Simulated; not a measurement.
# LaMnSi2: which magnetic order is lowest

Does LaMnSi2 prefer parallel or opposed moments?

Program: an electronic-structure code. Level of theory: PBEsol; plane-wave spin-polarised DFT, collinear, default PAW files, self-consistent single point. Results are calculated unless marked as measured.

Most raw output is cut from this account.

In doubt: warnings of the run leave room for a lower electronic state (steps 3, 4, 5, 6), so energies may not be the lowest and differences between runs may mislead.

### 1. Set-up

It takes space group Cmcm (No. 63, orthorhombic). Conventional cell: a = 4.191 Å, b = 17.680 Å, c = 4.073 Å, α = 90.00°, β = 90.00°, γ = 90.00°. Nearest to La lie 11 Si at 3.11 to 3.73 Å and 4 Mn at 3.28 to 3.30 Å. Mn has 4 Si at 2.33 to 2.42 Å and 4 Mn at 2.92 Å and 4 La at 3.28 to 3.30 Å nearest. Nearest to Si lie 3 Si at 2.46 to 2.58 Å and 6 La at 3.11 to 3.38 Å. Nearest to Si lie 4 Mn at 2.33 to 2.42 Å and 5 Si at 2.46 to 3.74 Å and 5 La at 3.24 to 3.73 Å. Farther neighbours are not listed.

### 2. Start 1: ferro ++

A self-consistent run from these starting moments shows which magnetic state they lead to.

All moments start parallel, the simplest order.

Input file input.yaml:

```yaml
crystal:
  lattice:
    - [2.0955, -8.84, 0.0]
    - [2.0955, 8.84, 0.0]
    - [0.0, 0.0, 4.073]
  atoms:
    - { symbol: La, position: [0.8948, 0.1052, 0.25] }
    - { symbol: La, position: [0.1052, 0.8948, 0.75] }
    - { symbol: Mn, position: [0.2522, 0.7478, 0.25], spin: 3.5 }
    - { symbol: Mn, position: [0.7478, 0.2522, 0.75], spin: 3.5 }
    - { symbol: Si, position: [0.545, 0.455, 0.25] }
    - { symbol: Si, position: [0.455, 0.545, 0.75] }
    - { symbol: Si, position: [0.684, 0.316, 0.25] }
    - { symbol: Si, position: [0.316, 0.684, 0.75] }
magnetization:
  spin_polarized: true
kpoints:
  mp_grid: { grid: [8, 8, 8] }
hamiltonian:
  xc: pbesol
scf:
  occupations: { method: fermi_dirac, width: 0.1 }
checkpoint:
  write: ground.run
  compress: false
  write_wavefunctions: false
  write_every: 100000
```

Launch:

```console
dft run input.yaml --threads 4 --pin off --max-ram 15360MiB --backend cpu --events-out ev --progress --plain --runs-dir out
```

It took 53 s on 4 threads of Arm Neoverse V1, shared host; peak memory 1.2 GiB.

Site moment by atom:

```
atom  site moment (μB)
 La1             -0.01
 La2             -0.01
 Mn3              1.66
 Mn4              1.66
 Si5             -0.01
 Si6             -0.01
 Si7             -0.06
 Si8             -0.06
```

The run ends ferromagnetic, with moments up to 1.66 μB.

### 3. Run 2 (antiferro +−)

Now an order with opposed moments, at the same cutoff and smearing.

Edit input.yaml of step 2 so:

```diff
@@ -9,3 +9,3 @@
     - { symbol: Mn, position: [0.2522, 0.7478, 0.25], spin: 3.5 }
-    - { symbol: Mn, position: [0.7478, 0.2522, 0.75], spin: 3.5 }
+    - { symbol: Mn, position: [0.7478, 0.2522, 0.75], spin: -3.5 }
     - { symbol: Si, position: [0.545, 0.455, 0.25] }
```

The job ended after 6.1 min (4 threads; peak memory 3.5 GiB).

Site moment by atom:

```
atom  site moment (μB)
 La1              0.00
 La2              0.00
 Mn3              2.01
 Mn4             -2.01
 Si5              0.00
 Si6              0.00
 Si7              0.00
 Si8              0.00
```

The run ends antiferromagnetic, with moments up to 2.01 μB, 21.5 meV an atom above the first run in free energy.

### 4. Run 3 (antiferro q=(0,0,1/2) +−+−)

Wavevectors q are in fractions of the reciprocal vectors of the first cell as typed.

This order needs a doubled cell of 16 atoms.

Input file input.yaml:

```yaml
crystal:
  lattice:
    - [2.0955, -8.84, 0.0]
    - [2.0955, 8.84, 0.0]
    - [0.0, 0.0, 8.146]
  atoms:
    - { symbol: La, position: [0.8948, 0.1052, 0.125] }
    - { symbol: La, position: [0.8948, 0.1052, 0.625] }
    - { symbol: La, position: [0.1052, 0.8948, 0.375] }
    - { symbol: La, position: [0.1052, 0.8948, 0.875] }
    - { symbol: Mn, position: [0.2522, 0.7478, 0.125], spin: 3.5 }
    - { symbol: Mn, position: [0.2522, 0.7478, 0.625], spin: -3.5 }
    - { symbol: Mn, position: [0.7478, 0.2522, 0.375], spin: 3.5 }
    - { symbol: Mn, position: [0.7478, 0.2522, 0.875], spin: -3.5 }
    - { symbol: Si, position: [0.545, 0.455, 0.125] }
    - { symbol: Si, position: [0.545, 0.455, 0.625] }
    - { symbol: Si, position: [0.455, 0.545, 0.375] }
    - { symbol: Si, position: [0.455, 0.545, 0.875] }
    - { symbol: Si, position: [0.684, 0.316, 0.125] }
    - { symbol: Si, position: [0.684, 0.316, 0.625] }
    - { symbol: Si, position: [0.316, 0.684, 0.375] }
    - { symbol: Si, position: [0.316, 0.684, 0.875] }
magnetization:
  spin_polarized: true
kpoints:
  mp_grid: { grid: [8, 8, 4] }
hamiltonian:
  xc: pbesol
scf:
  occupations: { method: fermi_dirac, width: 0.1 }
checkpoint:
  write: ground.run
  compress: false
  write_wavefunctions: false
  write_every: 100000
```

Run time: 97 s. Hardware: 4 threads; peak memory 2.8 GiB; 6.4 min of CPU time.

Site moment by atom:

```
atom  site moment (μB)
 La1             -0.01
 La2              0.01
 La3             -0.01
 La4              0.01
 Mn5              1.94
 Mn6             -1.94
 Mn7              1.94
 Mn8             -1.94
 Si9              0.01
Si10             -0.01
Si11              0.01
Si12             -0.01
Si13             -0.03
Si14              0.03
Si15             -0.03
Si16              0.03
```

The run ends antiferromagnetic, with moments up to 1.94 μB, 5.29 meV an atom above the first run in free energy.

### 5. Run 4 (antiferro q=(0,1/2,0) +−+−)

This order needs a doubled cell of 16 atoms.

This run holds the same structure in another cell (b 9.085 → 18.170 Å, c 8.146 → 4.073 Å).

Input file input.yaml:

```yaml
crystal:
  lattice:
    - [2.0955, -8.84, 0.0]
    - [4.191, 17.68, 0.0]
    - [0.0, 0.0, 4.073]
  atoms:
    - { symbol: La, position: [0.8948, 0.0526, 0.25] }
    - { symbol: La, position: [0.8948, 0.5526, 0.25] }
    - { symbol: La, position: [0.1052, 0.4474, 0.75] }
    - { symbol: La, position: [0.1052, 0.9474, 0.75] }
    - { symbol: Mn, position: [0.2522, 0.3739, 0.25], spin: 3.5 }
    - { symbol: Mn, position: [0.2522, 0.8739, 0.25], spin: -3.5 }
    - { symbol: Mn, position: [0.7478, 0.1261, 0.75], spin: 3.5 }
    - { symbol: Mn, position: [0.7478, 0.6261, 0.75], spin: -3.5 }
    - { symbol: Si, position: [0.545, 0.2275, 0.25] }
    - { symbol: Si, position: [0.545, 0.7275, 0.25] }
    - { symbol: Si, position: [0.455, 0.2725, 0.75] }
    - { symbol: Si, position: [0.455, 0.7725, 0.75] }
    - { symbol: Si, position: [0.684, 0.158, 0.25] }
    - { symbol: Si, position: [0.684, 0.658, 0.25] }
    - { symbol: Si, position: [0.316, 0.342, 0.75] }
    - { symbol: Si, position: [0.316, 0.842, 0.75] }
magnetization:
  spin_polarized: true
kpoints:
  mp_grid: { grid: [8, 4, 8] }
hamiltonian:
  xc: pbesol
scf:
  occupations: { method: fermi_dirac, width: 0.1 }
checkpoint:
  write: ground.run
  compress: false
  write_wavefunctions: false
  write_every: 100000
```

Run time: 2.3 min. Hardware: 4 threads; peak memory 3.2 GiB; 9.2 min of CPU time.

The run ends antiferromagnetic, with moments up to 1.88 μB, 10.2 meV an atom above the first run in free energy.

### 6. Run 5 (antiferro q=(0,1/2,1/2) +−+−)

This order needs a doubled cell of 16 atoms.

This run holds the same structure in another cell (c 4.073 → 9.956 Å, α 90.0 → 24.1°, β 90.0 → 144.6°).

Input file input.yaml:

```yaml
crystal:
  lattice:
    - [2.0955, -8.84, 0.0]
    - [4.191, 17.68, 0.0]
    - [2.0955, 8.84, 4.073]
  atoms:
    - { symbol: La, position: [0.8948, 0.9276, 0.25] }
    - { symbol: La, position: [0.8948, 0.4276, 0.25] }
    - { symbol: La, position: [0.1052, 0.0724, 0.75] }
    - { symbol: La, position: [0.1052, 0.5724, 0.75] }
    - { symbol: Mn, position: [0.2522, 0.2489, 0.25], spin: 3.5 }
    - { symbol: Mn, position: [0.2522, 0.7489, 0.25], spin: -3.5 }
    - { symbol: Mn, position: [0.7478, 0.7511, 0.75], spin: 3.5 }
    - { symbol: Mn, position: [0.7478, 0.2511, 0.75], spin: -3.5 }
    - { symbol: Si, position: [0.545, 0.1025, 0.25] }
    - { symbol: Si, position: [0.545, 0.6025, 0.25] }
    - { symbol: Si, position: [0.455, 0.8975, 0.75] }
    - { symbol: Si, position: [0.455, 0.3975, 0.75] }
    - { symbol: Si, position: [0.684, 0.033, 0.25] }
    - { symbol: Si, position: [0.684, 0.533, 0.25] }
    - { symbol: Si, position: [0.316, 0.967, 0.75] }
    - { symbol: Si, position: [0.316, 0.467, 0.75] }
magnetization:
  spin_polarized: true
kpoints:
  mp_grid: { grid: [8, 4, 8] }
hamiltonian:
  xc: pbesol
scf:
  occupations: { method: fermi_dirac, width: 0.1 }
checkpoint:
  write: ground.run
  compress: false
  write_wavefunctions: false
  write_every: 100000
```

It took 2.6 min on 4 threads; peak memory 4 GiB; 10 min of CPU time.

The run ends antiferromagnetic, with moments up to 1.66 μB, 18.8 meV an atom above the first run in free energy.

### 7. Ranking

Lowest of the starts tried; no proof of the ground state. Ranking, by row:

```
                 typed order        final state  order kept  energy over the lowest (meV an atom)  energy (meV a magnetic atom)  largest moment (μB)  net moment (μB a cell)  atoms
                    ferro ++      ferromagnetic         yes                                     0                             0                1.664                   3.348      8
  antiferro q=(0,0,1/2) +-+-  antiferromagnetic         yes                                 5.293                         21.17                1.941                       0     16
  antiferro q=(0,1/2,0) +-+-  antiferromagnetic         yes                                 10.21                         40.86                1.883                       0     16
antiferro q=(0,1/2,1/2) +-+-  antiferromagnetic         yes                                 18.79                         75.16                1.664                       0     16
                antiferro +-  antiferromagnetic         yes                                 21.49                         85.97                2.013                       0      8
```

### 8. Check by the couplings

Couplings from a run on the lowest state (constrained moments), the nearest shells, then any above a tenth of the largest J:

```
 pair  distance (Å)  mean J (meV)  range within the shell (meV)
Mn–Mn          2.92         -2.02                             0
Mn–Mn          4.07          2.97                             0
Mn–Mn          4.19          5.71                             0
Mn–Mn          5.84         0.521                             0
Mn–Mn          6.46       -0.0903                             0
Mn–Mn          6.61        -0.176                             0
Mn–Mn          8.15       -0.0319                             0
Mn–Mn          8.38        -0.176                             0
Mn–Mn          8.77         0.594                             0
```

With E = −Σ J e·e over ordered pairs, summed pair by pair out to 11.69 Å, the orders cost (meV a magnetic atom):

```
                 typed order  self-consistent  from the couplings
                    ferro ++              0.0                 0.0
  antiferro q=(0,0,1/2) +-+-             21.2                 6.7
  antiferro q=(0,1/2,0) +-+-             40.9                22.1
antiferro q=(0,1/2,1/2) +-+-             75.2                27.7
                antiferro +-             86.0               -11.9
```

### 9. Results

* lowest state found: ferromagnetic (typed ferro ++)
* largest site moment in that state: 1.66 μB
* net moment a cell in that state: 3.35 μB
* next state: antiferromagnetic, 21.2 meV a magnetic atom higher

In words: Of the runs that finished, the ferromagnetic state from the start «ferro ++» lies lowest, with moments up to 1.66 μB, 21 meV a magnetic atom below the next, an antiferromagnetic state. A coupling run on the lowest state with moments reads a negative rotation (-27 meV a cell at q = (0.40, -0.40, 0.00) of its cell, a point of a coarse mesh), so another order, collinear or not, may lie lower; for orders in the ranking the self-consistent energies outweigh this reading. The couplings rank the orders otherwise than the self-consistent runs; why was not tested.

To bear in mind: Only free energies at a smearing of 0.1 eV are compared; with states at the Fermi level the differences shift at zero width. Only 5 distinct collinear end states were compared; further patterns, canted and longer-period orders are not in the ranking. The cell is a database entry; whether it is the phase that this substance takes at low temperature was not checked, so the results belong to this structure alone.

[Logs and program files are shortened in this print: banners, set-up blocks, solver, clock and traceback lines can be left out without a mark of their own.]

[Logs are printed without paths, hosts, clocks, repeated set-up lines and the standing remarks that a program may print on its own settings, such as how far it seeks lower states.]

[Hosts, paths, dates, database ids (printed as entryN), source tags and the programs' standing remarks are cut or masked in the printed files.]

[Where a cell is said to come from a database of computed structures, the database is the Materials Project.]
